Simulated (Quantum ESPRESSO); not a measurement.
# BaF2 (Frankdicksonite): functionals and potentials for phonons, part 2 of 5

Aim: how far do the phonons of BaF2 (Frankdicksonite) hang on the functional and the potentials?

Quantum ESPRESSO 7.5; DFT LDA, scalar-relativistic, plane waves, PseudoDojo norm-conserving pseudopotentials.

So far. Step 2 (A probe with smearing): A gap of 6.5 eV opens on this mesh, so the crystal is taken as an insulator; the start stands at -4.2 GPa. Step 4 (Ground state): The cell stands at -0.008 GPa, close enough for phonons.

## (5) Zone-centre response

At q = 0 one unit cell holds all displacements; symmetry groups them into irreducible representations that are solved one by one. The response to a field gives ε∞ and the Born charges, which polar modes need.

File ph.in:

```
phonons
&inputph
   prefix = 'x'
   outdir = './tmp'
   fildyn = 'g.dyn'
   tr2_ph = 1.0d-18
   epsil = .true.
/
0.000000000000 0.000000000000 0.000000000000
```

Started as:

```bash
> OMP_NUM_THREADS=1 mpirun -n 4 ph.x -nk 4 -in ph.in > ph.out
```

What it wrote:

```text
[banners, grids, parts of the stress and lines that vanish by symmetry left out]
[banner, memory and clock lines left out]
Program PHONON v.7.5

     ./tmp/x.save/

     IMPORTANT: XC functional enforced from input :
     Exchange-correlation= PW
                           (   1   4   0   0   0   0   0)
     Any further DFT definition will be discarded
     Please, verify this is what you really want

     G-vector sticks info

     Reading collected, re-writing distributed wavefunctions in ./tmp/

     Number and degeneracy of irreps per q-point
       N         xq(1)         xq(2)         xq(3)   N irreps
       1   0.000000000   0.000000000   0.000000000       3
        3   3   3

     Calculation of q =    0.0000000   0.0000000   0.0000000

     phonons

     bravais-lattice index     =            0
     lattice parameter (alat)  =       8.0975  a.u.
     unit-cell volume          =     375.4402 (a.u.)^3
     number of atoms/cell      =            3
     number of atomic types    =            2
     kinetic-energy cut-off    =      84.0000  Ry
     charge density cut-off    =     336.0000  Ry
     convergence threshold     =      1.0E-18
     beta                      =       0.7000
     number of iterations used =            4
     Exchange-correlation= PW
                           (   1   4   0   0   0   0   0)

     celldm(1)=    8.09752  celldm(2)=    0.00000  celldm(3)=    0.00000
     celldm(4)=    0.00000  celldm(5)=    0.00000  celldm(6)=    0.00000

     crystal axes: (cart. coord. in units of alat)
               a(1) = (  0.0000  0.7071  0.7071 )
               a(2) = (  0.7071  0.0000  0.7071 )
               a(3) = (  0.7071  0.7071  0.0000 )

     reciprocal axes: (cart. coord. in units 2 pi/alat)
               b(1) = ( -0.7071  0.7071  0.7071 )
               b(2) = (  0.7071 -0.7071  0.7071 )
               b(3) = (  0.7071  0.7071 -0.7071 )

     Atoms inside the unit cell:

     Cartesian axes

     site n.  atom      mass           positions (alat units)
        1  Ba    137.3270   tau(    1) = (    0.00000    0.00000    0.00000  )
        2  F      18.9984   tau(    2) = (    0.35355    0.35355    0.35355  )
        3  F      18.9984   tau(    3) = (    1.06066    1.06066    1.06066  )

     Computing dynamical matrix for
                    q = (   0.0000000   0.0000000   0.0000000 )

     49 Sym.Ops. (with q -> -q+G )

     G cutoff =  558.0632  (  39189 G-vectors)     FFT grid: ( 48, 48, 48)
     number of k points=    16
                       cart. coord. in units 2pi/alat
        k(    1) = (   0.0000000   0.0000000   0.0000000), wk =   0.0092593
        k(    2) = (   0.1178511   0.1178511  -0.1178511), wk =   0.0740741
        k(    3) = (   0.2357023   0.2357023  -0.2357023), wk =   0.0740741
        [... further k-points left out ...]

     PseudoPot. # 1 for Ba read from file:
     ./pseudo/Ba.upf
     Pseudo is Norm-conserving + core correction, Zval = 10.0
     Using radial grid of 1912 points,  6 beta functions with:
                l(1) =   0
                l(2) =   0
                l(3) =   1
                l(4) =   1
                l(5) =   2
                l(6) =   2

     PseudoPot. # 2 for F  read from file:
     ./pseudo/F.upf
     Pseudo is Norm-conserving + core correction, Zval =  7.0
     Using radial grid of  824 points,  5 beta functions with:
                l(1) =   0
                l(2) =   0
                l(3) =   1
                l(4) =   1
                l(5) =   2

     Mode symmetry, O_h (m-3m)  point group:

     Electric field:
     Dielectric constant
     Born effective charges as d Force / d E

     Atomic displacements:
     There are    3 irreducible representations

     Representation     1      3 modes -  To be done

     Representation     2      3 modes -  To be done

     Representation     3      3 modes -  To be done

     Alpha used in Ewald sum =   2.8000

     Electric Fields Calculation

      iter #   1   av.it.:   6.8
      thresh= 1.000E-02 alpha_mix =  0.700 |ddv_scf|^2 =  5.648E-08

      iter #   2   av.it.:  12.8
      thresh= 2.377E-05 alpha_mix =  0.700 |ddv_scf|^2 =  5.434E-09

      iter #   3   av.it.:  12.7
      thresh= 7.371E-06 alpha_mix =  0.700 |ddv_scf|^2 =  2.756E-11

      iter #   4   av.it.:  12.9
      thresh= 5.249E-07 alpha_mix =  0.700 |ddv_scf|^2 =  8.688E-13

      iter #   5   av.it.:  12.4
      thresh= 9.321E-08 alpha_mix =  0.700 |ddv_scf|^2 =  1.587E-14

      iter #   6   av.it.:  12.9
      thresh= 1.260E-08 alpha_mix =  0.700 |ddv_scf|^2 =  3.987E-17

      iter #   7   av.it.:  13.0
      thresh= 6.314E-10 alpha_mix =  0.700 |ddv_scf|^2 =  1.914E-18

      iter #   8   av.it.:  13.2
      thresh= 1.383E-10 alpha_mix =  0.700 |ddv_scf|^2 =  8.135E-21

     End of electric fields calculation

          Dielectric constant in cartesian axis

          (       2.449248632       0.000000000       0.000000000 )
          (       0.000000000       2.449248632       0.000000000 )
          (       0.000000000       0.000000000       2.449248632 )

          Effective charges (d Force / dE) in cartesian axis without acoustic sum rule applied (asr)

           atom    1  Ba    Mean Z*:        2.61689
      Ex  (        2.61689        0.00000        0.00000 )
      Ey  (        0.00000        2.61689        0.00000 )
      Ez  (        0.00000        0.00000        2.61689 )
           atom    2  F     Mean Z*:       -1.30865
      Ex  (       -1.30865        0.00000       -0.00000 )
      Ey  (        0.00000       -1.30865        0.00000 )
      Ez  (       -0.00000        0.00000       -1.30865 )
           atom    3  F     Mean Z*:       -1.30865
      Ex  (       -1.30865        0.00000        0.00000 )
      Ey  (        0.00000       -1.30865        0.00000 )
      Ez  (        0.00000        0.00000       -1.30865 )

          Effective charges Sum: Mean:       -0.00041
             -0.00041        0.00000        0.00000
              0.00000       -0.00041        0.00000
             -0.00000        0.00000       -0.00041

          Effective charges (d Force / dE) in cartesian axis with asr applied:
           atom    1  Ba    Mean Z*:        2.61703
      E*x (        2.61703        0.00000        0.00000 )
      E*y (       -0.00000        2.61703       -0.00000 )
      E*z (        0.00000        0.00000        2.61703 )
           atom    2  F     Mean Z*:       -1.30851
      E*x (       -1.30851       -0.00000       -0.00000 )
      E*y (       -0.00000       -1.30851        0.00000 )
      E*z (       -0.00000        0.00000       -1.30851 )
           atom    3  F     Mean Z*:       -1.30851
      E*x (       -1.30851        0.00000        0.00000 )
      E*y (        0.00000       -1.30851       -0.00000 )
      E*z (        0.00000       -0.00000       -1.30851 )

     Representation #   1 modes #   1   2   3

     Self-consistent Calculation

      iter #   1   av.it.:   7.5
      thresh= 1.000E-02 alpha_mix =  0.700 |ddv_scf|^2 =  5.938E-07

      iter #   2   av.it.:  13.1
      thresh= 7.706E-05 alpha_mix =  0.700 |ddv_scf|^2 =  8.282E-09

      iter #   3   av.it.:  13.0
      thresh= 9.101E-06 alpha_mix =  0.700 |ddv_scf|^2 =  2.194E-11

      iter #   4   av.it.:  12.9
      thresh= 4.684E-07 alpha_mix =  0.700 |ddv_scf|^2 =  4.829E-13

      iter #   5   av.it.:  13.1
      thresh= 6.949E-08 alpha_mix =  0.700 |ddv_scf|^2 =  4.127E-15

      iter #   6   av.it.:  13.4
      thresh= 6.424E-09 alpha_mix =  0.700 |ddv_scf|^2 =  1.124E-17

[...]
End of self-consistent calculation

     Convergence has been achieved

     Representation #   2 modes #   4   5   6

     Self-consistent Calculation

[...]
End of self-consistent calculation

     Convergence has been achieved

     Representation #   3 modes #   7   8   9

     Self-consistent Calculation

      iter #   1   av.it.:   6.7
      thresh= 1.000E-02 alpha_mix =  0.700 |ddv_scf|^2 =  1.495E-07

      iter #   2   av.it.:  13.1
      thresh= 3.866E-05 alpha_mix =  0.700 |ddv_scf|^2 =  1.261E-08

      iter #   3   av.it.:  12.9
      thresh= 1.123E-05 alpha_mix =  0.700 |ddv_scf|^2 =  1.297E-10

      iter #   4   av.it.:  12.9
      thresh= 1.139E-06 alpha_mix =  0.700 |ddv_scf|^2 =  2.174E-13

      iter #   5   av.it.:  13.0
      thresh= 4.663E-08 alpha_mix =  0.700 |ddv_scf|^2 =  7.802E-16

      iter #   6   av.it.:  13.6
      thresh= 2.793E-09 alpha_mix =  0.700 |ddv_scf|^2 =  1.099E-17

      iter #   7   av.it.:  13.7
      thresh= 3.314E-10 alpha_mix =  0.700 |ddv_scf|^2 =  3.200E-19

     End of self-consistent calculation

     Convergence has been achieved

     Number of q in the star =    1
     List of q in the star:
          1   0.000000000   0.000000000   0.000000000

          Dielectric constant in cartesian axis

          (       2.449248632       0.000000000       0.000000000 )
          (       0.000000000       2.449248632       0.000000000 )
          (       0.000000000       0.000000000       2.449248632 )

          Effective charges (d Force / dE) in cartesian axis without acoustic sum rule applied (asr)

           atom    1  Ba    Mean Z*:        2.61689
      Ex  (        2.61689        0.00000        0.00000 )
      Ey  (        0.00000        2.61689        0.00000 )
      Ez  (        0.00000        0.00000        2.61689 )
           atom    2  F     Mean Z*:       -1.30865
      Ex  (       -1.30865        0.00000       -0.00000 )
      Ey  (        0.00000       -1.30865        0.00000 )
      Ez  (       -0.00000        0.00000       -1.30865 )
           atom    3  F     Mean Z*:       -1.30865
      Ex  (       -1.30865        0.00000        0.00000 )
      Ey  (        0.00000       -1.30865        0.00000 )
      Ez  (        0.00000        0.00000       -1.30865 )

          Effective charges Sum: Mean:       -0.00041
             -0.00041        0.00000        0.00000
              0.00000       -0.00041        0.00000
             -0.00000        0.00000       -0.00041

          Effective charges (d Force / dE) in cartesian axis with asr applied:
           atom    1  Ba    Mean Z*:        2.61703
      E*x (        2.61703        0.00000        0.00000 )
      E*y (       -0.00000        2.61703       -0.00000 )
      E*z (        0.00000        0.00000        2.61703 )
           atom    2  F     Mean Z*:       -1.30851
      E*x (       -1.30851       -0.00000       -0.00000 )
      E*y (       -0.00000       -1.30851        0.00000 )
      E*z (       -0.00000        0.00000       -1.30851 )
           atom    3  F     Mean Z*:       -1.30851
      E*x (       -1.30851        0.00000        0.00000 )
      E*y (        0.00000       -1.30851       -0.00000 )
      E*z (        0.00000       -0.00000       -1.30851 )

     Diagonalizing the dynamical matrix

     q = (    0.000000000   0.000000000   0.000000000 )

 **************************************************************************
     freq (    1) =       0.056267 [THz] =       1.876875 [cm-1]
     freq (    2) =       0.056267 [THz] =       1.876875 [cm-1]
     freq (    3) =       0.056267 [THz] =       1.876875 [cm-1]
     freq (    4) =       6.062494 [THz] =     202.223037 [cm-1]
     freq (    5) =       6.062494 [THz] =     202.223037 [cm-1]
     freq (    6) =       6.062494 [THz] =     202.223037 [cm-1]
     freq (    7) =       7.757910 [THz] =     258.776012 [cm-1]
     freq (    8) =       7.757910 [THz] =     258.776012 [cm-1]
     freq (    9) =       7.757910 [THz] =     258.776012 [cm-1]
 **************************************************************************

     Mode symmetry, O_h (m-3m)  point group:

     freq (   1-   3) =          1.9  [cm-1]   --> T_1u G_15  G_4- I
     freq (   4-   6) =        202.2  [cm-1]   --> T_1u G_15  G_4- I
     freq (   7-   9) =        258.8  [cm-1]   --> T_2g G_25' G_5+ R
```

Elapsed: 4.5 min, on 4 MPI ranks of Intel Xeon at 2.70GHz, shared host.

Numbers from this step:

```yaml
miss_of_the_charge_sum_rule: 4.10e-4 e
largest_acoustic_frequency_at_the_zone_centre_before_the_sum_rule: 1.88 cm⁻¹
highest_optical_zone_centre_mode_no_lo_to_term: 258.8 cm⁻¹
lowest_optical_zone_centre_mode: 202.2 cm⁻¹
mean_high_frequency_dielectric_constant: 2.449
largest_born_charge_in_size_third_of_the_trace: 2.617 e
```

Born charge (rows field, columns displacement), before the sum rule (e), principal values of the symmetric part by kind of site:

```
atom  atoms with these values    low  middle   high   mean
 Ba1                        1   2.62    2.62   2.62   2.62
  F2                        2  -1.31   -1.31  -1.31  -1.31
```

In full for F2:

```
-1.31  0.00  0.00
 0.00 -1.31  0.00
 0.00  0.00 -1.31
```

High-frequency dielectric tensor:

```
2.45 0.00 0.00
0.00 2.45 0.00
0.00 0.00 2.45
```

The acoustic modes at Γ come out as far as 1.9 cm⁻¹ from zero, where they should vanish, a small numerical error; the Born charges miss their sum rule by 4.1e-4 e, which is good.

## (6) Zone-centre analysis

A rigid shift of the crystal must cost nothing, but grids and finite bases break this; the acoustic sum rule is imposed before the matrix is diagonalised again. With Born charges the intensities follow, and the static dielectric tensor.

File dynmat.in:

```
&input
   fildyn = 'g.dyn'
   asr = 'simple'
   fileig = 'dynmat.eig'
   lperm = .true.
/
```

Started as:

```bash
> dynmat.x -in dynmat.in > dynmat.out
```

What it wrote:

```text
[banner, memory and clock lines left out]
Program DYNMAT v.7.5

     Reading Dynamical Matrix from file g.dyn
     ...Force constants read
     ...epsilon and Z* read
     A direction for q was not specified:TO-LO splitting will be absent

     Polarizability (A^3 units)
     multiply by 0.674271 for Clausius-Mossotti correction
         6.416190    0.000000    0.000000
         0.000000    6.416190    0.000000
         0.000000    0.000000    6.416190

     IR activities are in (D/A)^2/amu units

# mode   [cm-1]    [THz]      IR
    1     -0.00   -0.0000    0.0000
    2     -0.00   -0.0000    0.0000
    3      0.00    0.0000    0.0000
    4    202.19    6.0616    5.3091
    5    202.19    6.0616    5.3091
    6    202.19    6.0616    5.3091
    7    258.74    7.7570    0.0000
    8    258.74    7.7570    0.0000
    9    258.74    7.7570    0.0000

Electronic dielectric permittivity tensor (relative, adimensional)
         2.449249    0.000000    0.000000
         0.000000    2.449249    0.000000
         0.000000    0.000000    2.449249

 ... with zone-center polar mode contributions
         7.427828    0.000000   -0.000000
         0.000000    7.427828    0.000000
        -0.000000    0.000000    7.427828

[end of the log left out, with the tail of the file of modes that dynmat.x writes under the same name]
```

Wall time 0.73 s (1 thread).

Read from the output:

* highest optical zone-centre mode (no LO-TO term): 258.7 cm⁻¹
* mean static dielectric constant: 7.428

Unit eigenvectors of the mass-weighted matrix after the sum rule; no LO-TO term. The modes at Γ (shares of kinetic energy by element, %):

| mode | frequency (cm⁻¹) | symmetry | Ba % | F % |
| --- | --- | --- | --- | --- |
| 1 | 0.0 | acoustic | 78 | 22 |
| 2 | 0.0 | acoustic | 78 | 22 |
| 3 | 0.0 | acoustic | 78 | 22 |
| 4 | 202.2 | T1u | 22 | 78 |
| 5 | 202.2 | T1u | 22 | 78 |
| 6 | 202.2 | T1u | 22 | 78 |
| 7 | 258.7 | T2g | 0 | 100 |
| 8 | 258.7 | T2g | 0 | 100 |
| 9 | 258.7 | T2g | 0 | 100 |

Displacements in mode 5 (202.2 cm⁻¹), the largest set to 1:
```
Ba1  0.01  0.01 -0.28
F2  -0.02 -0.02  1.00
F3  -0.02 -0.02  1.00
```

Displacements in mode 9 (258.7 cm⁻¹), the largest set to 1:
```
Ba1  0.00  0.00  0.00
F2   0.17  1.00  0.04
F3  -0.17 -1.00 -0.04
```

Degenerate modes summed, no LO-TO term. Lines of the infrared spectrum (strongest = 100):

| position (cm⁻¹) | lines merged | label | IR intensity, relative |
| --- | --- | --- | --- |
| 202 | 3 | T1u | 100 |
| 259 | 3 | T2g | 0.0 |

Static dielectric tensor (ions relaxed, fixed cell):

```
7.43 0.00 0.00
0.00 7.43 0.00
0.00 0.00 7.43
```

The rule moves no optical mode by more than 0.1 cm⁻¹.

## (7) The LO-TO splitting (1 0 0)

A longitudinal polar mode sets up a macroscopic field that stiffens it; the term hangs on the direction from which q goes to zero.

File dynmat.in:

```
&input
   fildyn = 'g.dyn'
   asr = 'simple'
   fileig = 'dynmat.eig'
   q(1) = 1.0
   q(2) = 0.0
   q(3) = 0.0
/
```

Started as:

```bash
> dynmat.x -in dynmat.in > dynmat.out
```

What it wrote:

```text
[banner, memory and clock lines left out]
Program DYNMAT v.7.5

     Reading Dynamical Matrix from file g.dyn
     ...Force constants read
     ...epsilon and Z* read

     Polarizability (A^3 units)
     multiply by 0.674271 for Clausius-Mossotti correction
         6.416190    0.000000    0.000000
         0.000000    6.416190    0.000000
         0.000000    0.000000    6.416190

     IR activities are in (D/A)^2/amu units

# mode   [cm-1]    [THz]      IR
    1     -0.00   -0.0000    0.0000
    2     -0.00   -0.0000    0.0000
    3     -0.00   -0.0000    0.0000
    4    202.19    6.0616    5.3091
    5    202.19    6.0616    5.3091
    6    258.74    7.7570    0.0000
    7    258.74    7.7570    0.0000
    8    258.74    7.7570    0.0000
    9    352.11   10.5560    5.3091

[end of the log left out, with the tail of the file of modes that dynmat.x writes under the same name]
```

Run time: 0.74 s. Hardware: 1 thread.

This step gave:

| Property | Result |
| --- | --- |
| highest mode moved by the LO-TO term | 352.1 cm⁻¹ |

Zone-centre frequencies as printed; negative means imaginary. Modes:

```
mode  frequency (cm⁻¹)
   1                 0
   2                 0
   3                 0
   4             202.2
   5             202.2
   6             258.7
   7             258.7
   8             258.7
   9             352.1
```

The field moves one mode, from 202 to 352 cm⁻¹; the others stay.

(Continued in part 3 of 5.)

[Host names and launcher messages were left out of these logs when they were recorded.]

[Logs are printed without paths, hosts, clocks, repeated set-up lines and the standing remarks that a program may print on its own settings, such as how far it seeks lower states.]

[Hosts, paths, dates, database ids (printed as entryN), source tags and the programs' standing remarks are cut or masked in the printed files.]
